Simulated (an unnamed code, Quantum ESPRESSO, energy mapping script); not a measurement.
## MnSe: energy mapping under PBE+U (3.6 eV), QE, GBRV

Aim: the exchange couplings of MnSe from the energies of a few collinear orders, and the ordering temperature that they give.

Method: PBE with U = 3.6 eV on Mn d, ortho-atomic projectors; plane waves, U on orthogonalised atomic orbitals unless named otherwise, collinear spin, no spin–orbit coupling, in Quantum ESPRESSO 7.5.

The database entry behind the starting cell is an old determination (1938), so it need not match the best structure at ambient conditions.

## Step 1: Starting point

The structure is cubic, space group F-43m (No. 216). The conventional cell has a = 5.820 Å, b = 5.820 Å, c = 5.820 Å, α = 90.00°, β = 90.00°, γ = 90.00°. Nearest to Mn lie 4 Se at 2.52 Å. Se has 4 Mn at 2.52 Å nearest. Farther neighbours and most contacts between anions are not listed.

A Hubbard U penalises fractional filling of the shell. It raises the cost of virtual hops to the neighbours, so couplings that rest on such hops usually weaken. These runs use Quantum ESPRESSO.

## Step 2: Which atoms carry moments

One run in the crystal's own cell, under PBE with U = 3.2 eV on Mn d, ortho-atomic projectors, Quantum ESPRESSO with GBRV potentials, shows which elements keep a moment. Transition or f elements with 0.3 μB or more enter the spin model; moments induced on other atoms do not.

pw.in reads:

```
&control
  calculation = 'scf'
  prefix = 'pw'
  outdir = './tmp/'
  pseudo_dir = './pseudo/'
  verbosity = 'low'
/
&system
  ibrav = 0
  nat = 2
  ntyp = 2
  ecutwfc = 45
  ecutrho = 360
  nbnd = 21
  occupations = 'smearing'
  smearing = 'fd'
  degauss = 0.00367493
  nspin = 2
  starting_magnetization(1) = 0.3000
/
&electrons
  conv_thr = 5.0e-09
  electron_maxstep = 120
  mixing_beta = 0.3
  mixing_mode = 'plain'
/
ATOMIC_SPECIES
  Mn 54.9380 Mn.upf
  Se 78.9710 Se.upf
CELL_PARAMETERS angstrom
  0.00000000 2.91000000 2.91000000
  2.91000000 0.00000000 2.91000000
  2.91000000 2.91000000 0.00000000
ATOMIC_POSITIONS crystal
  Mn 0.00000000 0.00000000 0.00000000
  Se 0.25000000 0.25000000 0.25000000
K_POINTS automatic
  7 7 7 0 0 0
HUBBARD {ortho-atomic}
U Mn-3d 3.2
```

Command:

```console
$ OMP_NUM_THREADS=1 mpirun -n 4 pw.x -nk 4 -in pw.in > pw.out
```

The log of the run:

```text
Program PWSCF v.7.5 starts
[...]
unit-cell volume          =     332.5872 (a.u.)^3
     number of atoms/cell      =            2
[...]
number of electrons       =        21.00
     number of Kohn-Sham states=           21
     kinetic-energy cutoff     =      45.0000  Ry
     charge density cutoff     =     360.0000  Ry
     scf convergence threshold =      5.0E-09
[...]
Exchange-correlation= SLA  PW   PBE  PBE
[...]
Hubbard projectors: ortho-atomic
     Hubbard parameters of DFT+U (Dudarev formulation) in eV:
[...]
atomic species   magnetization
[...]
24 Sym. Ops. (no inversion) found
[...]
number of k points=    20  Fermi-Dirac smearing, width (Ry)=  0.0037
[...]
Number of occupied Hubbard levels =    5.0000
     Atomic wfc used for Hubbard projectors are orthogonalized
[...]
iteration #  1     ecut=    45.00 Ry     beta= 0.30
[...]
Number of occupied Hubbard levels =    4.9786
     total energy              =    -254.71522144 Ry
     estimated scf accuracy    <       0.50732195 Ry
     total magnetization       =     5.00 Bohr mag/cell
     absolute magnetization    =     5.00 Bohr mag/cell
     iteration #  2     ecut=    45.00 Ry     beta= 0.30
[...]
total energy              =    -254.81030380 Ry
     estimated scf accuracy    <       0.01989764 Ry
     total magnetization       =     5.00 Bohr mag/cell
     absolute magnetization    =     5.00 Bohr mag/cell
     iteration #  3     ecut=    45.00 Ry     beta= 0.30
[...]
total energy              =    -254.81716242 Ry
     estimated scf accuracy    <       0.00933811 Ry
     total magnetization       =     5.00 Bohr mag/cell
     absolute magnetization    =     5.00 Bohr mag/cell
[...]
total energy              =    -254.81804990 Ry
[...]
iteration # 10     ecut=    45.00 Ry     beta= 0.30
[...]
total energy              =    -254.81804998 Ry
     estimated scf accuracy    <          9.3E-09 Ry
     total magnetization       =     5.00 Bohr mag/cell
     absolute magnetization    =     5.00 Bohr mag/cell
     iteration # 11     ecut=    45.00 Ry     beta= 0.30
[...]
Magnetic moment per site  (integrated on atomic sphere of radius R)
     atom   1 (R=0.253)  charge= 13.0705  magn=  4.4028
     atom   2 (R=0.253)  charge=  3.8966  magn=  0.0392
     End of self-consistent calculation
     =================== HUBBARD OCCUPATIONS ===================
[...]
Number of occupied Hubbard levels =    5.2466
 ------ SPIN UP ------------
          k = 0.0000 0.0000 0.0000 (  1687 PWs)   bands (ev):
   -75.4532 -44.1818 -44.1818 -44.1818  -6.6986   1.0549   1.0549   1.0549
     1.9216   1.9216   7.0185   7.0185   7.0185   7.7874  12.5222  12.5222
[...]
k = 0.1010 0.1010-0.1010 (  1714 PWs)   bands (ev):
   -75.4532 -44.1823 -44.1820 -44.1820  -6.5997   1.0319   1.1000   1.1000
[...]
k = 0.2020 0.2020-0.2020 (  1685 PWs)   bands (ev):
[...]
k = 0.3030 0.3030-0.3030 (  1691 PWs)   bands (ev):
[...]
k = 0.2020-0.0000 0.0000 (  1720 PWs)   bands (ev):
[...]
k =-0.2020-0.4041 0.4041 (  1710 PWs)   bands (ev):
[...]
k =-0.1010-0.3030 0.3030 (  1690 PWs)   bands (ev):
[...]
k =-0.0000-0.2020 0.2020 (  1709 PWs)   bands (ev):
[...]
k = 0.4041-0.0000 0.0000 (  1700 PWs)   bands (ev):
[...]
k = 0.0000-0.4041 0.4041 (  1708 PWs)   bands (ev):
[...]
k = 0.4041 0.2020 0.0000 (  1699 PWs)   bands (ev):
[...]
------ SPIN DOWN ----------
          k = 0.0000 0.0000 0.0000 (  1687 PWs)   bands (ev):
[...]
k = 0.4041 0.2020-0.2020 (  1692 PWs)   bands (ev):
[...]
k = 0.5051 0.1010-0.1010 (  1697 PWs)   bands (ev):
[...]
k = 0.6061-0.0000 0.0000 (  1712 PWs)   bands (ev):
[...]
k = 0.4041 0.2020 0.0000 (  1699 PWs)   bands (ev):
[...]
k =-0.2020-0.4041 0.6061 (  1694 PWs)   bands (ev):
[...]
k =-0.1010-0.5051 0.7071 (  1686 PWs)   bands (ev):
[...]
16.7000  18.2659  20.1312  20.7564  21.6605
          k = 0.0000-0.4041 0.6061 (  1689 PWs)   bands (ev):
   -70.3724 -39.2143 -39.2133 -39.2127  -5.7175   2.8894   3.2181   4.1155
     8.1621   8.9086   9.3626   9.6401  10.0316  12.7881  13.8337  14.7818
    15.3950  18.2211  19.3791  21.6090  21.8147
     the Fermi energy is     7.4238 ev
!    total energy              =    -254.81805003 Ry
     estimated scf accuracy    <          1.8E-10 Ry
     smearing contrib. (-TS)   =      -0.00000020 Ry
     internal energy E=F+TS    =    -254.81804983 Ry
     The total energy is F=E-TS. E is the sum of the following terms:
     one-electron contribution =    -163.27617595 Ry
     hartree contribution      =      86.84511947 Ry
     xc contribution           =     -56.49427358 Ry
     ewald contribution        =    -121.92874642 Ry
     Hubbard energy            =       0.03602664 Ry
     total magnetization       =     5.00 Bohr mag/cell
     absolute magnetization    =     5.00 Bohr mag/cell
     convergence has been achieved in  11 iterations
=------------------------------------------------------------------------------=
   JOB DONE.
=------------------------------------------------------------------------------=
```

Wall time 9.4 s (4 MPI ranks of Arm Neoverse V2, shared host); peak memory 0.42 GiB; 37 s of CPU time.

Spin moment in the sphere by atom:

```csv
atom,spin moment in the sphere (μB)
Mn1,4.40
Se2,0.04
```

The run ends ferromagnetic; Mn carries the moments.

## Step 3: Order 1: parallel, cell A of 4 atoms

Each cell gets its own parallel run on the same mesh, so that most of the mesh error cancels in the differences.

The potential files are GBRV's for PBE; pw.x takes the functional from them.

pw.in reads:

```
&control
  calculation = 'scf'
  prefix = 'pw'
  outdir = './tmp/'
  pseudo_dir = './pseudo/'
  verbosity = 'low'
/
&system
  ibrav = 0
  nat = 4
  ntyp = 2
  ecutwfc = 45
  ecutrho = 360
  nbnd = 38
  occupations = 'smearing'
  smearing = 'fd'
  degauss = 0.00367493
  nspin = 2
  starting_magnetization(1) = 0.3000
/
&electrons
  conv_thr = 1.0e-08
  electron_maxstep = 120
  mixing_beta = 0.3
  mixing_mode = 'plain'
/
ATOMIC_SPECIES
  Mn 54.9380 Mn.upf
  Se 78.9710 Se.upf
CELL_PARAMETERS angstrom
  0.00000000 -2.91000000 -2.91000000
  -2.91000000 0.00000000 -2.91000000
  2.91000000 2.91000000 -5.82000000
ATOMIC_POSITIONS crystal
  Mn 0.50000000 0.50000000 0.50000000
  Mn 0.00000000 0.00000000 0.00000000
  Se 0.12500000 0.12500000 0.62500000
  Se 0.62500000 0.62500000 0.12500000
K_POINTS automatic
  7 7 7 0 0 0
HUBBARD {ortho-atomic}
U Mn-3d 3.6
```

The log of the run:

```text
[banner, memory and clock lines left out]
Program PWSCF v.7.5 starts
[...]
unit-cell volume          =     665.1745 (a.u.)^3
     number of atoms/cell      =            4
[...]
number of electrons       =        42.00
     number of Kohn-Sham states=           38
     kinetic-energy cutoff     =      45.0000  Ry
     charge density cutoff     =     360.0000  Ry
     scf convergence threshold =      1.0E-08
[...]
Exchange-correlation= SLA  PW   PBE  PBE
[...]
Hubbard projectors: ortho-atomic
     Hubbard parameters of DFT+U (Dudarev formulation) in eV:
[...]
atomic species   magnetization
[...]
6 Sym. Ops. (no inversion) found
[...]
number of k points=    44  Fermi-Dirac smearing, width (Ry)=  0.0037
[...]
Number of occupied Hubbard levels =   10.0000
     Atomic wfc used for Hubbard projectors are orthogonalized
[...]
iteration #  1     ecut=    45.00 Ry     beta= 0.30
[...]
Number of occupied Hubbard levels =    9.9681
     total energy              =    -509.43742240 Ry
     estimated scf accuracy    <       0.97592368 Ry
     total magnetization       =    10.00 Bohr mag/cell
     absolute magnetization    =    10.00 Bohr mag/cell
     iteration #  2     ecut=    45.00 Ry     beta= 0.30
[...]
total energy              =    -509.61053312 Ry
     estimated scf accuracy    <       0.04344114 Ry
     total magnetization       =    10.00 Bohr mag/cell
     absolute magnetization    =    10.00 Bohr mag/cell
     iteration #  3     ecut=    45.00 Ry     beta= 0.30
[...]
total energy              =    -509.62553406 Ry
     estimated scf accuracy    <       0.01859869 Ry
     total magnetization       =    10.00 Bohr mag/cell
     absolute magnetization    =    10.00 Bohr mag/cell
     iteration #  4     ecut=    45.00 Ry     beta= 0.30
[...]
total energy              =    -509.62701393 Ry
     estimated scf accuracy    <       0.00302200 Ry
     total magnetization       =    10.00 Bohr mag/cell
     absolute magnetization    =    10.00 Bohr mag/cell
     iteration #  5     ecut=    45.00 Ry     beta= 0.30
[...]
total energy              =    -509.62716052 Ry
     estimated scf accuracy    <       0.00045455 Ry
     total magnetization       =    10.00 Bohr mag/cell
     absolute magnetization    =    10.00 Bohr mag/cell
     iteration #  6     ecut=    45.00 Ry     beta= 0.30
[...]
total energy              =    -509.62731391 Ry
     estimated scf accuracy    <       0.00006438 Ry
     total magnetization       =    10.00 Bohr mag/cell
     absolute magnetization    =    10.00 Bohr mag/cell
     iteration #  7     ecut=    45.00 Ry     beta= 0.30
[...]
total energy              =    -509.62734395 Ry
     estimated scf accuracy    <       0.00001621 Ry
     total magnetization       =    10.00 Bohr mag/cell
     absolute magnetization    =    10.00 Bohr mag/cell
     iteration #  8     ecut=    45.00 Ry     beta= 0.30
[...]
total energy              =    -509.62734934 Ry
     estimated scf accuracy    <       0.00000029 Ry
     total magnetization       =    10.00 Bohr mag/cell
     absolute magnetization    =    10.00 Bohr mag/cell
     iteration #  9     ecut=    45.00 Ry     beta= 0.30
[...]
total energy              =    -509.62735000 Ry
     estimated scf accuracy    <       0.00000008 Ry
     total magnetization       =    10.00 Bohr mag/cell
     absolute magnetization    =    10.00 Bohr mag/cell
     iteration # 10     ecut=    45.00 Ry     beta= 0.30
[...]
total energy              =    -509.62735013 Ry
     estimated scf accuracy    <       0.00000004 Ry
     total magnetization       =    10.00 Bohr mag/cell
     absolute magnetization    =    10.00 Bohr mag/cell
     iteration # 11     ecut=    45.00 Ry     beta= 0.30
[...]
Magnetic moment per site  (integrated on atomic sphere of radius R)
     atom   1 (R=0.253)  charge= 13.0664  magn=  4.4167
     atom   2 (R=0.253)  charge= 13.0667  magn=  4.4168
     atom   3 (R=0.253)  charge=  3.8986  magn=  0.0319
     atom   4 (R=0.253)  charge=  3.8990  magn=  0.0319
     End of self-consistent calculation
     =================== HUBBARD OCCUPATIONS ===================
     ------------------------ ATOM    1 ------------------------
     Tr[ns(  1)] (up, down, total) =   4.96175  0.27383  5.23557
     Atomic magnetic moment for atom   1 =   4.68792
     SPIN  1
     eigenvalues:
       0.990  0.990  0.990  0.996  0.996
     eigenvectors (columns):
      -0.000  0.000 -0.000 -0.565 -0.825
      -0.577 -0.253  0.776  0.000 -0.000
      -0.577 -0.546 -0.607 -0.000  0.000
       0.000 -0.000 -0.000  0.825 -0.565
      -0.577  0.799 -0.169  0.000  0.000
     occupation matrix ns (before diag.):
       0.996  0.000  0.000  0.000 -0.000
       0.000  0.990 -0.000  0.000 -0.000
[...]
0.000 -0.000  0.076 -0.000 -0.000
       0.000  0.000 -0.000  0.023 -0.000
      -0.000 -0.000 -0.000 -0.000  0.076
     Number of occupied Hubbard levels =   10.4711
 ------ SPIN UP ------------
          k = 0.0000 0.0000-0.0000 (  3381 PWs)   bands (ev):
   -75.4934 -75.4934 -44.2232 -44.2215 -44.2215 -44.2212 -44.2211 -44.2211
    -6.6849  -6.1286   0.8686   0.8686   0.8687   1.0438   1.0438   1.5465
     1.6914   1.6914   1.7696   1.7696   2.1111   5.9600   5.9600   6.9855
     6.9855   6.9856   7.7899   9.5756  12.5210  12.5210  12.5210  12.9879
    12.9879  14.0821  17.2917  17.5175  17.7308  17.7309
          k = 0.0505 0.0505-0.0505 (  3396 PWs)   bands (ev):
   -75.4934 -75.4934 -44.2231 -44.2214 -44.2214 -44.2214 -44.2212 -44.2212
    -6.6594  -6.1584   0.8637   0.8806   0.8806   1.0397   1.0397   1.3356
     1.6894   1.6894   1.7581   1.7581   2.4618   6.0068   6.0068   6.4512
     6.9272   6.9272   8.2513   9.5791  12.4802  12.6071  12.6071  13.0167
    13.0167  13.9602  17.0524  17.2474  17.2474  17.7003
          k = 0.1010 0.1010-0.1010 (  3402 PWs)   bands (ev):
   -75.4934 -75.4934 -44.2228 -44.2216 -44.2214 -44.2214 -44.2212 -44.2212
    -6.5870  -6.2406   0.8574   0.9132   0.9132   1.0253   1.0253   1.0900
[...]
13.0821  13.5878  16.7293  16.7293  16.7600  17.4693
          k = 0.1515 0.1515-0.1515 (  3390 PWs)   bands (ev):
[...]
13.1165  13.1165  16.5433  16.5433  16.7656  16.8016
          k =-0.1515 0.0505-0.0505 (  3422 PWs)   bands (ev):
[...]
13.4804  14.5179  16.0112  17.3880  17.4493  18.1462
          k =-0.1010 0.1010-0.1010 (  3419 PWs)   bands (ev):
[...]
13.5953  14.3199  16.7293  16.7294  17.0011  17.4948
          k =-0.0505 0.1515-0.1515 (  3410 PWs)   bands (ev):
[...]
13.6668  13.7418  16.1305  16.7249  16.7549  18.0385
          k = 0.0000 0.2020-0.2020 (  3399 PWs)   bands (ev):
[...]
13.2303  13.8564  15.7781  16.1912  17.0115  18.2152
          k =-0.3030-0.1010 0.1010 (  3399 PWs)   bands (ev):
[...]
13.3196  13.8340  15.4922  15.7945  17.6349  17.8275
          k =-0.2525-0.0505 0.0505 (  3387 PWs)   bands (ev):
[...]
13.4791  13.6136  15.0638  16.2544  17.8021  17.9000
          k =-0.2020-0.0000 0.0000 (  3416 PWs)   bands (ev):
[...]
k =-0.3030 0.1010-0.1010 (  3394 PWs)   bands (ev):
[...]
k =-0.2525 0.1515-0.1515 (  3380 PWs)   bands (ev):
[...]
k =-0.2020 0.2020-0.2020 (  3382 PWs)   bands (ev):
[...]
k =-0.1515 0.2525-0.2525 (  3381 PWs)   bands (ev):
[...]
k =-0.4546-0.0505 0.0505 (  3388 PWs)   bands (ev):
[...]
k =-0.4041 0.0000-0.0000 (  3393 PWs)   bands (ev):
[...]
k =-0.3536 0.0505-0.0505 (  3404 PWs)   bands (ev):
[... cut ...]
[...]
k =-0.2525 0.1515-0.1515 (  3380 PWs)   bands (ev):
[...]
k =-0.4546-0.0505 0.0505 (  3388 PWs)   bands (ev):
[...]
k =-0.6061-0.0000 0.0000 (  3409 PWs)   bands (ev):
[...]
k =-0.2525-0.0505-0.1515 (  3387 PWs)   bands (ev):
[...]
k =-0.1010 0.1010-0.3030 (  3397 PWs)   bands (ev):
[...]
k =-0.4041-0.2020 0.0000 (  3392 PWs)   bands (ev):
[...]
k =-0.4041 0.0000-0.2020 (  3395 PWs)   bands (ev):
[...]
k =-0.3536 0.0505-0.2525 (  3388 PWs)   bands (ev):
[...]
k =-0.3030 0.1010-0.3030 (  3380 PWs)   bands (ev):
[...]
k =-0.2525 0.1515-0.3536 (  3379 PWs)   bands (ev):
[...]
k =-0.5556-0.1515-0.0505 (  3384 PWs)   bands (ev):
[...]
k =-0.5051-0.1010-0.1010 (  3395 PWs)   bands (ev):
[...]
k =-0.4546-0.0505-0.1515 (  3386 PWs)   bands (ev):
[...]
k = 0.5051-0.3030 0.1010 (  3387 PWs)   bands (ev):
[...]
k = 0.6061-0.2020 0.0000 (  3387 PWs)   bands (ev):
[...]
k = 0.6566-0.1515-0.0505 (  3399 PWs)   bands (ev):
[...]
k = 0.3536-0.4546 0.2525 (  3390 PWs)   bands (ev):
[...]
16.5781  17.3197  17.8343  18.1679  19.0479  19.8390
          k = 0.5556-0.4546 0.0505 (  3390 PWs)   bands (ev):
[...]
15.9215  15.9588  17.3618  17.6128  19.1506  19.2246
          k = 0.6061-0.4041 0.0000 (  3386 PWs)   bands (ev):
[...]
15.4017  15.6782  17.6034  18.2207  18.5414  19.3791
          k = 0.6566-0.3536-0.0505 (  3400 PWs)   bands (ev):
[...]
10.2125  10.3593  12.3962  13.2008  13.5537  13.7781  14.4114  14.8385
    15.2331  15.2376  17.6864  18.1865  18.6562  19.8218
          k = 0.4546-0.5556 0.1515 (  3381 PWs)   bands (ev):
   -70.3944 -70.3944 -39.2357 -39.2357 -39.2344 -39.2343 -39.2339 -39.2339
    -5.7724  -5.7457   2.5948   2.6495   3.4764   3.6425   4.3215   4.3445
     8.4245   8.5153   9.1432   9.1988   9.3602   9.4533   9.9386   9.9538
    10.0549  10.1253  12.2084  12.2918  13.6255  13.7631  14.7516  15.3216
    15.8404  15.9052  17.3423  17.6054  19.2705  19.5988
     the Fermi energy is     7.4230 ev
!    total energy              =    -509.62735022 Ry
     estimated scf accuracy    <          4.7E-09 Ry
     smearing contrib. (-TS)   =      -0.00000015 Ry
     internal energy E=F+TS    =    -509.62735007 Ry
     The total energy is F=E-TS. E is the sum of the following terms:
     one-electron contribution =    -326.49225991 Ry
     hartree contribution      =     173.63723573 Ry
     xc contribution           =    -112.99245795 Ry
     ewald contribution        =    -243.85749284 Ry
     Hubbard energy            =       0.07762490 Ry
     total magnetization       =    10.00 Bohr mag/cell
     absolute magnetization    =    10.00 Bohr mag/cell
     convergence has been achieved in  11 iterations
```

It took 57 s on 4 MPI ranks; peak memory 0.82 GiB.

Spin moment in the sphere by atom:

```csv
atom,spin moment in the sphere (μB)
Mn1,4.42
Mn2,4.42
Se3,0.03
Se4,0.03
```

The run ends ferromagnetic.

[end of part 1 of 3]

[Logs and program files are shortened in this print: banners, set-up blocks, solver, clock and traceback lines can be left out without a mark of their own.]

[Logs are printed without paths, hosts, clocks, repeated set-up lines and the standing remarks that a program may print on its own settings, such as how far it seeks lower states.]

[Hosts, paths, dates, database ids (printed as entryN), source tags and the programs' standing remarks are cut or masked in the printed files.]

[Where a cell is said to come from a database of computed structures, the database is the Materials Project.]
